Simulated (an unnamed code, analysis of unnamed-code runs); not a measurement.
# Local vibrational mode of the Na-H pair in ZnO (LDA), part 2 of 2

Subject: Na-H pair in ZnO. Wanted: its local vibrational mode, in one set-up (LDA, 72-site cell, LDA lattice, 420 eV, k: the single point 1/4 1/4 1/4). The model is a cell of 72 host atoms with Na put on another atom's site and H put in between. The frequencies come from force constants among the defect atom and its neighbours, with the masses of the isotopes named. A local or semilocal functional is the cheapest first rung.

unnamed code; LDA, 72-site cell, LDA lattice, 420 eV, k: the single point 1/4 1/4 1/4.

So far: The starting structure; Relaxation, charge 0.

## Step 2: Relaxation, charge 0 (continued)

Level of this step: plane-wave PAW DFT, LDA; relaxation of all atoms of a defect supercell (unnamed code).

Relaxation path:

| step | energy less that of the first step (eV) | largest force component (eV/Å) |
| --- | --- | --- |
| 1 | 0.0000 | 2.9301 |
| 2 | -1.2049 | 1.6557 |
| 3 | -1.9903 | 0.2074 |
| 4 | -2.0148 | 0.0486 |
| 5 | -2.0142 | 0.2226 |
| 6 | -2.0164 | 0.0181 |
| 7 | -2.0166 | 0.0105 |
| 8 | -2.0165 | 0.0063 |

Relaxation step 5 was tried and not accepted.

The atoms that moved most (Å, from the sites as typed, ahead of the random displacement, the mean shift of all atoms taken out):

| atom | dx | dy | dz | length |
| --- | --- | --- | --- | --- |
| H73 | -0.010 | 0.004 | 0.365 | 0.365 |
| O39 | -0.003 | 0.003 | 0.357 | 0.357 |
| Zn37 | -0.174 | 0.103 | -0.002 | 0.202 |
| Zn61 | 0.165 | 0.099 | 0.000 | 0.193 |
| Zn29 | -0.002 | -0.192 | -0.001 | 0.192 |
| O28 | 0.001 | -0.148 | -0.019 | 0.149 |
| O60 | 0.127 | 0.069 | -0.019 | 0.145 |
| O36 | -0.122 | 0.068 | -0.020 | 0.141 |

Neighbours of the ideal centre at the end:

| atom | distance (Å) |
| --- | --- |
| O39 | 0.840 |
| Na38 | 1.360 |
| H73 | 1.829 |
| Zn29 | 2.314 |
| Zn61 | 2.318 |
| Zn37 | 2.321 |
| O36 | 2.895 |
| O60 | 2.900 |
| O28 | 2.901 |

Neighbours of the added atoms: H73: O39 0.99, Zn34 2.00, Zn37 2.16 Å.

Read from the output:

```yaml
free_energy: -135107.2196 eV
```

The relaxation ends 28 meV an atom lower than the displaced start, with a largest force component of 0.0063 eV/Å.

## Step 3: Local vibrational modes

A local mode lives on the defect and the atoms next to it, so only the sites listed in the input are displaced, which costs far fewer SCF runs than the whole cell would.

This step: plane-wave PAW DFT, LDA; finite-displacement force constants among the atoms nearest to a defect, the others at rest.

File modes/input.yaml:

```yaml
crystal:
  lattice:
    - [9.56031259, 0.0, 0.0]
    - [-4.78015629, 8.27947357, 0.0]
    - [0.0, 0.0, 10.30720213]
  atoms:
    - { symbol: Zn, position: [0.111818383, 0.222885708, 0.248517494] }
    - { symbol: Zn, position: [0.222225062, 0.1106519, -0.000417347] }
[... 4 atom lines left out ...]
    - { symbol: O, position: [0.218929395, 0.110303231, 0.687130131] }
[... 7 atom lines left out ...]
    - { symbol: O, position: [0.21885193, 0.442207582, 0.686935594] }
[... 12 atom lines left out ...]
    - { symbol: O, position: [0.435953134, 0.204409482, 0.437221707] }
    - { symbol: Zn, position: [0.432935862, 0.199047915, 0.749800788] }
[... 1 atom line left out ...]
    - { symbol: O, position: [0.558295554, 0.110448565, 0.686978139] }
[... 4 atom lines left out ...]
    - { symbol: O, position: [0.436144766, 0.563849753, 0.437121923] }
    - { symbol: Zn, position: [0.432745087, 0.567981613, 0.749744423] }
    - { symbol: Na, position: [0.555847885, 0.444168242, 0.510334812] }
    - { symbol: O, position: [0.555679363, 0.444798267, 0.723760209] }
[... 20 atom lines left out ...]
    - { symbol: O, position: [0.795463041, 0.563857364, 0.437251866] }
    - { symbol: Zn, position: [0.801361471, 0.567571011, 0.749949186] }
[... 11 atom lines left out ...]
    - { symbol: H, position: [0.555029408, 0.444889941, 0.819762809] }
basis:
  ecutwfc: 420
  xc_grid: 2
hamiltonian:
  xc: lda
kpoints:
  mp_grid: { grid: [1, 1, 1], shift: [0.25, 0.25, 0.25] }
scf:
  occupations: { method: fermi_dirac, width: 0.01 }
  max_iter: 120
output: {}
checkpoint:
  read: "../relax.run"
phonons:
  supercell: [1, 1, 1]
  displaced_sites: [28, 33, 36, 38, 72]
```

Command:

```bash
$ dft run input.yaml --threads 4 --pin off --max-ram 7536MiB --backend cpu --events-out ev --progress --plain --runs-dir out
```

Numbers of over 12 decimals in the logs are rounded to 6 here.

Log:

```text
[...]
Crystal: 73 atoms, lattice volume = 815.860 Å³
Basis set: ecut = 420 eV, 15935 PW (Γ), exchange–correlation on 128×128×144 points (8 copies of the dense FFT grid, shifted against one another)
Bands: 396, of which v1, the nominal top of the filled ones, is band 323 counted from 1 (322 counted from 0)
Symmetry: 1 space group operations
k-points: 1
[...]
Stability of the state it starts from, as read at its close in the unpolarized treatment: not read negative (Ritz values of 1 − χ₀K, real part plus size of imaginary part, from 1.0 to 1.6, by its mixing steps under no symmetry)
[...]
iter 1 solved again at ethr=2.48e-12 eV; its pass at ethr=3.10e-3 eV (dr2=1.61e-8 eV) is discarded
[...]
SCF iter   5: F=-135107.219572 eV  HF=-135107.219572 eV  |F-HF|=5.82e-11  |Δ(HF+E_count)|=  8.73e-11  Δρ=6.15e-8  dr2=2.65e-11  ethr=1.00e-12  ⟨swp⟩=4.0  Hψ=1329  notcnv=0
[...]
symmetry images taken by strict's conditions (phonons.symmetry_images: auto; settled by no image being taken that strict refuses)
  force constants formed among 5 of 73 sites (Zn 28, Zn 33, Zn 36, O 38, H 72); the other 68 at rest. The modes move the named sites alone.
  the frequencies, the zero-point energy and the sums are of the block with the acoustic sum rule laid on its rows. Row sums over every site: 2.9e-4 eV/Å² at the most
  transpose residual: 1.1e-4 eV/Å²
  largest component of a force at the reference: 4.8e-3 eV/Å on a named site, 6.3e-3 eV/Å on a site at rest
  frequencies among the named sites at Γ of the cell (cm⁻¹): 116.02 169.05 185.91 190.00 197.77 221.32 253.91 259.05 264.47 374.50 379.25 384.99 744.55 754.77 3389.28
  unstable modes among the named sites: 0
  frequencies as built, with no sum rule (cm⁻¹): 116.01 169.05 185.91 190.00 197.77 221.32 253.91 259.05 264.47 374.50 379.25 384.99 744.51 754.73 3389.28
  zero-point energy: 0.488798 eV/cell   skipped modes (ω ≤ 0): 0
  not written: the harmonic force-constant file, the file of eigenvectors (these modes' are written with the force constants), the density of states and the dispersion, which are of every site
[key lines of the parts left out:]
SCF converged after 5 iterations
Free energy (F): -135107.219572 eV
Fermi energy:    8.554041 eV
```

Wall time 10 min (4 threads of Arm Neoverse V2, shared host); peak memory 2 GiB; 40 min of CPU time.

Read from the output:

* free energy: -135107.2196 eV

The modes with the largest weight on the probed atoms (the light atom of a pair), for the masses of each isotope. Modes of the displaced atoms (local only where they lie over the host's phonons):

| isotopes | mode (cm⁻¹) | share of the defect atoms |
| --- | --- | --- |
| H | 3390 | 0.944 |
| H | 754.8 | 0.964 |
| H | 744.6 | 0.968 |
| D | 2464 | 0.892 |
| D | 544.8 | 0.912 |
| D | 535.7 | 0.924 |

## Step 4: What came out

```yaml
distance_from_the_defect_atom_to_its_nearest_neighbour: 0.990 Å
o_h_stretch_1h: 3390 cm⁻¹
time_of_the_whole_chain: 13 min on 4 threads
```

O-H stretch, 1H: computed 3390 cm⁻¹, measured 3304 cm⁻¹; 86 cm⁻¹ (3 %) above the measurement. The computed value is harmonic, while the measured line is the anharmonic fundamental, which for X–H stretches usually lies a few per cent lower. Only the named neighbours move, so modes near the host's band are approximate.

[Logs are printed without paths, hosts, clocks, repeated set-up lines and the standing remarks that a program may print on its own settings, such as how far it seeks lower states.]

[Hosts, paths, dates, database ids (printed as entryN), source tags and the programs' standing remarks are cut or masked in the printed files.]

[For some hosts the program warned that the k-mesh of the response run may be too coarse for force constants and the static dielectric constant; such warnings are not shown here.]
